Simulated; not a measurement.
**Quasiparticle gap of CdPS3 (C2/m)**

Aim: the quasiparticle gap of CdPS3 (C2/m), starting from LDA.

Program: an electronic-structure code. Level of theory: LDA, then G0W0 on it, plane waves, PAW. Results are calculated unless marked as measured.

Most raw output is cut from this account.

In doubt: masses and optical values from hybrid runs of this build are listed as unsure (in some of the runs), which bears on the screening that GW takes from such a start.

**1. The structure**

Symmetry: C2/m, No. 12, monoclinic system. Conventional cell: a = 6.254 Å, b = 10.831 Å, c = 7.085 Å, α = 90.00°, β = 106.54°, γ = 90.00°. Cd has 6 S at 2.74 Å nearest. Nearest to P lie 3 S at 2.03 Å and 1 P at 2.24 Å. S has 1 P at 2.03 Å and 2 Cd at 2.74 Å nearest. Nearest to S lie 1 P at 2.03 Å and 2 Cd at 2.74 Å. Farther neighbours and most contacts between anions are not listed.

The start is a structure from the Materials Project.

The logs state that the PAW files were generated under PBE.

**2. Relaxing the structure**

The structure is relaxed first.

This step: DFT, LDA, plane waves, PAW; PAW set soft_1.

Contents of input.yaml:

```yaml
crystal:
  lattice:
    - [3.1267805114, -5.4155216988, 0.0]
    - [3.1267805114, 5.4155216988, 0.0]
    - [-2.0175180638, 0.0, 6.7914666401]
  atoms:
    - { symbol: Cd, position: [0.33301268, 0.66698732, 0.0] }
    - { symbol: Cd, position: [0.66698732, 0.33301268, 0.0] }
    - { symbol: P, position: [0.05312174, 0.05312174, 0.1647807] }
    - { symbol: P, position: [0.94687826, 0.94687826, 0.8352193] }
    - { symbol: S, position: [0.39090417, 0.08003226, 0.24892263] }
    - { symbol: S, position: [0.91996774, 0.60909583, 0.75107737] }
    - { symbol: S, position: [0.23149895, 0.23149895, 0.75238779] }
    - { symbol: S, position: [0.76850105, 0.76850105, 0.24761221] }
    - { symbol: S, position: [0.60909583, 0.91996774, 0.75107737] }
    - { symbol: S, position: [0.08003226, 0.39090417, 0.24892263] }
kpoints:
  mp_grid: { grid: [4, 4, 4] }
hamiltonian:
  xc: lda
  pseudopotentials: { kind: paw, paw: { folder: soft_1 }, xc_functional: pbe }
scf:
  occupations: { method: fermi_dirac, width: 0.02 }
relax:
  f_tol: 0.01
  max_steps: 80
  cell: {}
```

Started as:

```bash
$ dft run input.yaml --threads 24 --pin off --max-ram 82944MiB --backend cuda --events-out ev --progress --plain --runs-dir out --devices 1 --max-vram 78GiB
```

Run time: 5.8 s. Hardware: 1 × NVIDIA GB200 (shared by 2 runs) with 24 threads of Arm Neoverse V2, shared host; peak memory 1.1 GiB; 15 s of CPU time.

The steps of the relaxation:

```csv
step,energy less that of the first step (eV),largest force component (eV/Å),pressure (GPa),volume (Å³)
1,0.0000,0.2633,-2.51,230.00
2,-0.0578,0.2437,2.50,200.45
3,-0.1814,0.0327,-0.41,211.55
4,-0.1895,0.0313,-0.10,207.95
5,-0.1901,0.0120,0.01,207.33
6,-0.1902,0.0051,0.01,207.39
7,-0.1902,0.0119,-0.02,207.44
8,-0.1903,0.0037,0.00,207.40
9,-0.1864,0.0037,-0.01,207.40
```

The log counts 1 steps on a newly chosen plane-wave basis, not all of them marked here; energy and pressure can jump at such steps.

The run keeps the 4 symmetry operations that it works with, so distortions that break them were not tested.

| cell as run | before | after | change |
| --- | --- | --- | --- |
| a (Å) | 6.253 | 6.113 | -2.2 % |
| b (Å) | 6.253 | 6.113 | -2.2 % |
| c (Å) | 7.085 | 6.714 | -5.2 % |
| α (°) | 98.19 | 98.57 | +0.4 % |
| β (°) | 98.19 | 98.57 | +0.4 % |
| γ (°) | 120.00 | 120.01 | +0.0 % |
| volume (Å³/atom) | 23.00 | 20.74 | -9.8 % |

The atoms that moved most (Å, as changes of fractional coordinates times the final cell):

```csv
atom,dx,dy,dz,length
S6,-0.027,-0.040,-0.089,0.101
S9,-0.027,0.040,-0.089,0.101
S5,0.027,-0.040,0.089,0.101
S10,0.027,0.040,0.089,0.101
S8,-0.044,0.000,0.074,0.086
S7,0.044,0.000,-0.074,0.086
P3,0.004,0.000,0.059,0.059
P4,-0.004,0.000,-0.059,0.059
```

The program's warnings for this run: band table not solved further.

**3. The LDA band structure**

Levels along a band path and on the mesh show where this functional puts the band edges.

Contents of input.yaml:

```yaml
crystal:
  lattice:
    - [3.0560551965, -5.2941096503, -0.0068003025]
    - [3.0560551965, 5.2941096503, -0.0068003025]
    - [-1.9866538658, 0.0, 6.4138179339]
  atoms:
    - { symbol: Cd, position: [0.3322660722, 0.6677339278, 0.0] }
    - { symbol: Cd, position: [0.6677339278, 0.3322660722, 0.0] }
    - { symbol: P, position: [0.0566823479, 0.0566823479, 0.1739263278] }
    - { symbol: P, position: [0.9433176521, 0.9433176521, 0.8260736722] }
    - { symbol: S, position: [0.4036490254, 0.085201799, 0.2628025565] }
    - { symbol: S, position: [0.914798201, 0.5963509746, 0.7371974435] }
    - { symbol: S, position: [0.234917457, 0.234917457, 0.7408559568] }
    - { symbol: S, position: [0.765082543, 0.765082543, 0.2591440432] }
    - { symbol: S, position: [0.5963509746, 0.914798201, 0.7371974435] }
    - { symbol: S, position: [0.085201799, 0.4036490254, 0.2628025565] }
kpoints:
  mp_grid: { grid: [4, 4, 4] }
  band_path:
    path:
      - [[0.0, 0.0, 0.0], [-0.5, 0.5, 0.0], [-0.5, 0.5, 0.5], [0.0, 0.0, 0.5], [0.0, 0.0, 0.0]]
      - [[-0.5, 0.0, 0.5], [0.0, 0.0, 0.0], [-0.5, 0.0, 0.0]]
    npoints: 10
hamiltonian:
  xc: lda
  pseudopotentials: { kind: paw, paw: { folder: soft_1 }, xc_functional: pbe }
scf:
  occupations: { method: fermi_dirac, width: 0.02 }
  n_extra_bands: 7
output:
  eigenvalues: true
```

The job ended after 3.2 s (1 × NVIDIA GB200 (shared by 2 runs) with 24 threads; peak memory 1 GiB; 2.9 s of CPU time).

This step gave:

| Item | Value |
| --- | --- |
| filled bands | 43 |
| gap | 1.777 eV |
| valence top at | Y |
| conduction bottom at | Γ |
| least direct gap | 2.259 eV |

Over mesh and path the gap is 1.777 eV, from k = (-0.500, 0.500, 0.000) to k = Γ. The least direct gap found is 2.259 eV, at k = Γ.

The electronic bands at the labelled points (eV, zero at the top of the highest nominally filled band):

| point | band 40 | band 41 | band 42 | band 43 | band 44 | band 45 | band 46 | band 47 |
| --- | --- | --- | --- | --- | --- | --- | --- | --- |
| Γ | -1.17 | -1.06 | -0.54 | -0.48 | 1.78 | 3.10 | 3.28 | 3.52 |
| halfway | -1.25 | -0.93 | -0.56 | -0.49 | 2.63 | 3.03 | 3.21 | 3.44 |
| Y | -1.14 | -0.99 | -0.29 | 0.00 | 2.34 | 2.88 | 3.16 | 3.25 |
| halfway | -1.14 | -1.01 | -0.51 | -0.19 | 2.57 | 3.08 | 3.21 | 3.39 |
| M | -1.47 | -0.89 | -0.56 | -0.36 | 2.88 | 3.00 | 3.36 | 3.48 |
| halfway | -1.12 | -0.96 | -0.89 | -0.45 | 2.86 | 3.15 | 3.36 | 3.57 |
| A | -1.24 | -1.14 | -0.42 | -0.41 | 2.41 | 2.79 | 3.43 | 3.63 |
| halfway | -1.19 | -1.17 | -0.48 | -0.46 | 2.08 | 3.05 | 3.51 | 3.52 |
| Γ | -1.17 | -1.06 | -0.54 | -0.48 | 1.78 | 3.10 | 3.28 | 3.52 |
| jump to L2 | -1.29 | -1.00 | -0.23 | -0.16 | 2.46 | 2.79 | 3.20 | 3.25 |
| halfway | -1.14 | -1.04 | -0.89 | -0.44 | 2.69 | 3.05 | 3.25 | 3.51 |
| Γ | -1.17 | -1.06 | -0.54 | -0.48 | 1.78 | 3.10 | 3.28 | 3.52 |
| halfway | -1.20 | -0.94 | -0.89 | -0.61 | 2.75 | 3.22 | 3.40 | 3.55 |
| V2 | -1.13 | -1.01 | -0.73 | -0.25 | 2.77 | 2.89 | 3.26 | 3.33 |

**4. The quasiparticle correction**

G0W0 replaces the xc potential by a self-energy built once from the orbitals of the start. Levels are corrected in the window of bands that the input names, at points of the mesh.

This step: G0W0 on LDA, plane waves, PAW; PAW set soft_1.

input.yaml, the sections that differ from step 3:

```yaml
kpoints:
  mp_grid: { grid: [4, 4, 2] }
scf:
  occupations: { method: fixed }
gw:
  n_empty_bands: 865
  ecut_chi: 150.0
  qp_bands: [v3, c3]
  qp_kpoints: band_edges
  screening: { model: contour_deformation }
# crystal, hamiltonian: as in step 3
# output: removed
```

Elapsed: 22 s, on 1 × NVIDIA GB200 (shared by 2 runs) with 24 threads; peak memory 3.6 GiB; 68 s of CPU time.

Numbers from this step:

```
bands summed                                    : 908
RPA ε∞ on this mesh (eigenvalues)               : 4.986, 7.268, 7.275
plane waves in the screening matrix             : 849
q-points in the mesh                            : 32
G0W0 gap over the corrected points              : 3.010 eV
k of the valence top                            : -0.5, -0.5, 0
k of the conduction bottom                      : 0, 0, 0
starting gap on the mesh                        : 1.777 eV
Z at the valence top                            : 0.7555
Z at the conduction bottom                      : 0.7886
least direct G0W0 gap over the corrected points : 3.475 eV
```

Over 13 of 14 irreducible mesh points the G0W0 gap is 3.010 eV, from k = (-0.500, -0.500, 0.000) to k = Γ. The LDA gap of this run on the mesh is 1.777 eV. The two states that bound the G0W0 gap lie that far apart at the start, so the correction of the gap is 3.010 − 1.777 = +1.233 eV. The start of this run differs from the step before in mesh (4×4×4 and 4×4×2).

Labels follow the order of the start: v1 is the top filled band, c1 the lowest empty one; levels that stay degenerate share a row, the window can cut a multiplet, doubted levels are not marked in this list, bands outside the window were not corrected, and the list may be a part of the corrected levels. The levels before and after the correction (eV, zero at the valence-band top of each column):

```
           conduction bottom  valence top
Kohn-Sham               1.78         0.00
     G0W0               3.01         0.00
```

|  | level | occupation | energy (eV) |
| --- | --- | --- | --- |
| Kohn-Sham | Γ v3 | 2 | -1.059 |
| Kohn-Sham | Γ v2 | 2 | -0.541 |
| Kohn-Sham | Γ v1 | 2 | -0.482 |
| Kohn-Sham | Γ c1 | 0 | 1.777 |
| Kohn-Sham | Γ c2 | 0 | 3.104 |
| Kohn-Sham | Γ c3 | 0 | 3.287 |
| Kohn-Sham | (-0.5 -0.5 0) v3 | 2 | -0.992 |
| Kohn-Sham | (-0.5 -0.5 0) v2 | 2 | -0.293 |
| Kohn-Sham | (-0.5 -0.5 0) v1 | 2 | 0.000 |
| Kohn-Sham | (-0.5 -0.5 0) c1 | 0 | 2.337 |
| Kohn-Sham | (-0.5 -0.5 0) c2 | 0 | 2.883 |
| Kohn-Sham | (-0.5 -0.5 0) c3 | 0 | 3.164 |
| G0W0 | Γ v3 | 2 | -1.078 |
| G0W0 | Γ v2 | 2 | -0.530 |
| G0W0 | Γ v1 | 2 | -0.465 |
| G0W0 | Γ c1 | 0 | 3.010 |
| G0W0 | Γ c2 | 0 | 4.420 |
| G0W0 | Γ c3 | 0 | 4.520 |
| G0W0 | (-0.5 -0.5 0) v3 | 2 | -0.947 |
| G0W0 | (-0.5 -0.5 0) v2 | 2 | -0.270 |
| G0W0 | (-0.5 -0.5 0) v1 | 2 | 0.000 |
| G0W0 | (-0.5 -0.5 0) c1 | 0 | 3.561 |
| G0W0 | (-0.5 -0.5 0) c2 | 0 | 4.036 |
| G0W0 | (-0.5 -0.5 0) c3 | 0 | 4.421 |

The parts of the quasiparticle energy for the two states that bound the G0W0 gap, in eV on the run's own scale (QP = start + Σx + Σc − Vxc, with Σc at the quasiparticle energy):

| edge | k | band | start | Σx | Σc | Vxc | Z | QP |
| --- | --- | --- | --- | --- | --- | --- | --- | --- |
| valence top | (-0.500, -0.500, 0.000) | 43 | 6.662 | −19.621 | 1.936 | −17.055 | 0.755 | 6.032 |
| conduction bottom | Γ | 44 | 8.440 | −10.222 | −4.181 | −15.004 | 0.789 | 9.041 |

**5. Spin-orbit coupling**

This run has two-component orbitals with spin-orbit coupling.

This step: DFT, LDA with spin-orbit coupling, plane waves, PAW; PAW set soft_1.

Changes to input.yaml since step 4:

```diff
@@ -17,13 +17,22 @@
 kpoints:
-  mp_grid: { grid: [4, 4, 2] }
+  mp_grid: { grid: [4, 4, 4] }
+  band_path:
+    path:
+      - [0.0, 0.0, 0.0]
+      - [-0.5, 0.5, 0.0]
+      - [-0.5, 0.5, 0.5]
+      - [0.0, 0.0, 0.5]
+      - [-0.5, 0.0, 0.5]
+      - [-0.5, 0.0, 0.0]
+    npoints: 1
 hamiltonian:
   xc: lda
-  pseudopotentials: { kind: paw, paw: { folder: soft_1 }, xc_functional: pbe }
+  pseudopotentials: { kind: paw_fr, paw: { folder: soft_1 }, xc_functional: pbe }
 scf:
   occupations: { method: fixed }
-gw:
-  n_empty_bands: 865
-  ecut_chi: 150.0
-  qp_bands: [v3, c3]
-  qp_kpoints: band_edges
-  screening: { model: contour_deformation }
+  n_extra_bands: 14
+magnetization:
+  noncollinear: true
+  spin_orbit: true
+output:
+  eigenvalues: true
```

Elapsed: 4 s, on 1 × NVIDIA GB200 (shared by 2 runs) with 24 threads; peak memory 1.2 GiB; 11 s of CPU time.

Numbers from this step:

```yaml
gap: 1.776 eV
valence_top_at: Y
conduction_bottom_at: Γ
least_direct_gap: 2.253 eV
```

Over mesh and listed points the gap is 1.776 eV, from k = (-0.500, 0.500, 0.000) to k = Γ. The least direct gap found is 2.253 eV, at k = Γ. LDA+SOC against LDA: 1.776 − 1.777 = −0.001 eV, with the same mesh, set of files (read in its fully relativistic form for the spin-orbit run) and cutoff, and both edges at the same k points. The spin-orbit run sees mesh and listed points alone, so its gap is an upper bound: the coupling can move an edge off these points, and the change over the zone, its sign included where it is small, is not known.

**6. The runs together**

Each gap is the least one over the points named; times are wall times on shared hosts, not benchmarks. A G0W0 time includes the run's own self-consistent start. Runs with listed points see these and the mesh alone, so an edge that moves elsewhere is missed. Rows marked * are further runs, not shown as steps, whose inputs differ from the G0W0 step on the same start in the columns given; solver thresholds can differ too. Symmetry makes (-0.500, 0.500, 0.000) and (-0.500, -0.500, 0.000) one point.

| level | mesh | files, cutoff | bands summed, screening | points | gap (eV) | valence top | conduction bottom | least direct gap (eV) | time |
| --- | --- | --- | --- | --- | --- | --- | --- | --- | --- |
| LDA | 4×4×4 | soft_1 PAW, 420 eV | - | mesh and path | 1.777 | (-0.500, 0.500, 0.000) | Γ | 2.259 | 3.2 s |
| LDA+SOC | 4×4×4 | soft_1 PAW, 420 eV | - | mesh and listed points | 1.776 | (-0.500, 0.500, 0.000) | Γ | 2.253 | 4 s |
| G0W0@LDA* | 4×4×2 | soft_1 PAW, 420 eV | 185, 45 eV | 13 of 14 irreducible mesh points | 2.983 | (-0.500, -0.500, 0.000) | Γ | 3.466 | 5.4 s |
| G0W0@LDA* | 4×4×2 | soft_1 PAW, 420 eV | 445, 90 eV | 13 of 14 irreducible mesh points | 2.975 | (-0.500, -0.500, 0.000) | Γ | 3.446 | 7.7 s |
| G0W0@LDA | 4×4×2 | soft_1 PAW, 420 eV | 908, 150 eV | 13 of 14 irreducible mesh points | 3.010 | (-0.500, -0.500, 0.000) | Γ | 3.475 | 22 s |
| G0W0@LDA* | 2×2×2 | soft_1 PAW, 420 eV | 445, 90 eV | all 6 irreducible mesh points | 2.957 | (-0.500, -0.500, 0.000) | Γ | 3.428 | 3.4 s |
| G0W0@LDA* | 4×4×2 | soft_1 PAW, 420 eV | 445, 90 eV, plasmon pole | 13 of 14 irreducible mesh points | 2.988 | (-0.500, -0.500, 0.000) | Γ | 3.464 | 11 s |

**7. What came out**

```yaml
lda_gap_over_mesh_and_path: 1.777 eV, from k = (-0.500, 0.500, 0.000) to k = Γ
g0w0_lda_gap_over_13_of_14_irreducible_mesh_points: 3.010 eV, from k = (-0.500, -0.500, 0.000) to k = Γ
lda_soc_gap_over_mesh_and_listed_points: 1.776 eV
gw_settings: 4×4×2 mesh, 865 empty bands, screening to 150 eV, PAW set soft_1 files
known_limits: finite bands, screening cutoff and k mesh; no spin-orbit coupling in G0W0; d shells not analysed
```

In words: Over 13 of 14 irreducible mesh points the G0W0 gap is 3.010 eV, from k = (-0.500, -0.500, 0.000) to k = Γ. The LDA gap of this run on the mesh is 1.777 eV. The two states that bound the G0W0 gap lie that far apart at the start, so the correction of the gap is 3.010 − 1.777 = +1.233 eV. The valence state moves by 6.032 − 6.662 = −0.630 eV and the conduction state by 9.041 − 8.440 = +0.601 eV, on the run's own scale; with 185 bands the edge states move by −0.009 and +1.196 eV, so the split between the edges depends on the bands and cutoff. Both edges that LDA shows over mesh and path lie at k points where levels were corrected. Levels at other points were not corrected, so a lower G0W0 gap elsewhere in the zone is not ruled out. From 185 bands and 45 eV to 908 bands and 150 eV the gap moves by 3.010 − 2.983 = +0.027 eV (rung by rung 2.983, 2.975, 3.010 eV); bands and screening cutoff rise together, so their parts are not told apart. The gap turns back along the series (2.983, 2.975, 3.010 eV), so no line is drawn and the limit is not known. With the 2×2×2 mesh in place of the 4×4×2 mesh and all else as in the G0W0@LDA row with 445 bands, the gap differs by 2.957 − 2.975 = −0.018 eV, and that of the start by 1.763 − 1.777 = −0.014 eV. With the plasmon pole model in place of the contour deformation model and all else as in the G0W0@LDA row with 445 bands, the gap differs by 2.988 − 2.975 = +0.013 eV. G0W0 on other starts in this series, not shown as steps and not all at these settings: 3.586 eV on HSE06 (4×4×2, soft_1 PAW, 445 bands, 90 eV) and 3.779 eV on PBE0 (4×4×2, soft_1 PAW, 445 bands, 90 eV). LDA+SOC against LDA: 1.776 − 1.777 = −0.001 eV, with the same mesh, set of files (read in its fully relativistic form for the spin-orbit run) and cutoff, and both edges at the same k points. The spin-orbit run sees mesh and listed points alone, so its gap is an upper bound: the coupling can move an edge off these points, and the change over the zone, its sign included where it is small, is not known. What spin-orbit coupling does to the G0W0 levels was not computed, so no sum with the G0W0 gap is formed. The G0W0 runs are scalar-relativistic. One-shot GW is known to converge slowly in bands for compounds with shallow d shells. The cell holds Cd; the filling of the d shell and its place against the gap were not analysed here. G0W0@LDA runs of this series with other atomic data on the same mesh, not shown as steps, give 2.962 eV (hard PAW, 600 eV, 445 bands, screening to 90 eV; the table's row with the same empty bands and screening cutoff has 2.975 eV); where bands and cutoffs differ too, the part of the files is not isolated.

[Paths, hosts, dates, memory and timing lines, banners, echoed tables and standing remarks are left out of the program output.]

[Logs are printed without paths, hosts, clocks, repeated set-up lines and the standing remarks that a program may print on its own settings, such as how far it seeks lower states.]

[Runs of the session that timed out or met a known fault of the program may be left out.]

[Cells called generated may have been cut or substituted from an entry of the Crystallography Open Database or the Materials Project.]

[Hosts, paths, dates, database ids (printed as entryN), source tags and the programs' standing remarks are cut or masked in the printed files.]

[Where an RPA ε∞ is given, it is that of the G0W0 mesh and is not shown converged in it. Names of k-points follow the symmetry that the program found, which can be lower than the space group named. Band edges on a path are those of the sampled points; other points can move an edge, and change direct to indirect where valleys lie close.]

[Hybrid gaps are those of their k-mesh and are not shown converged in it.]
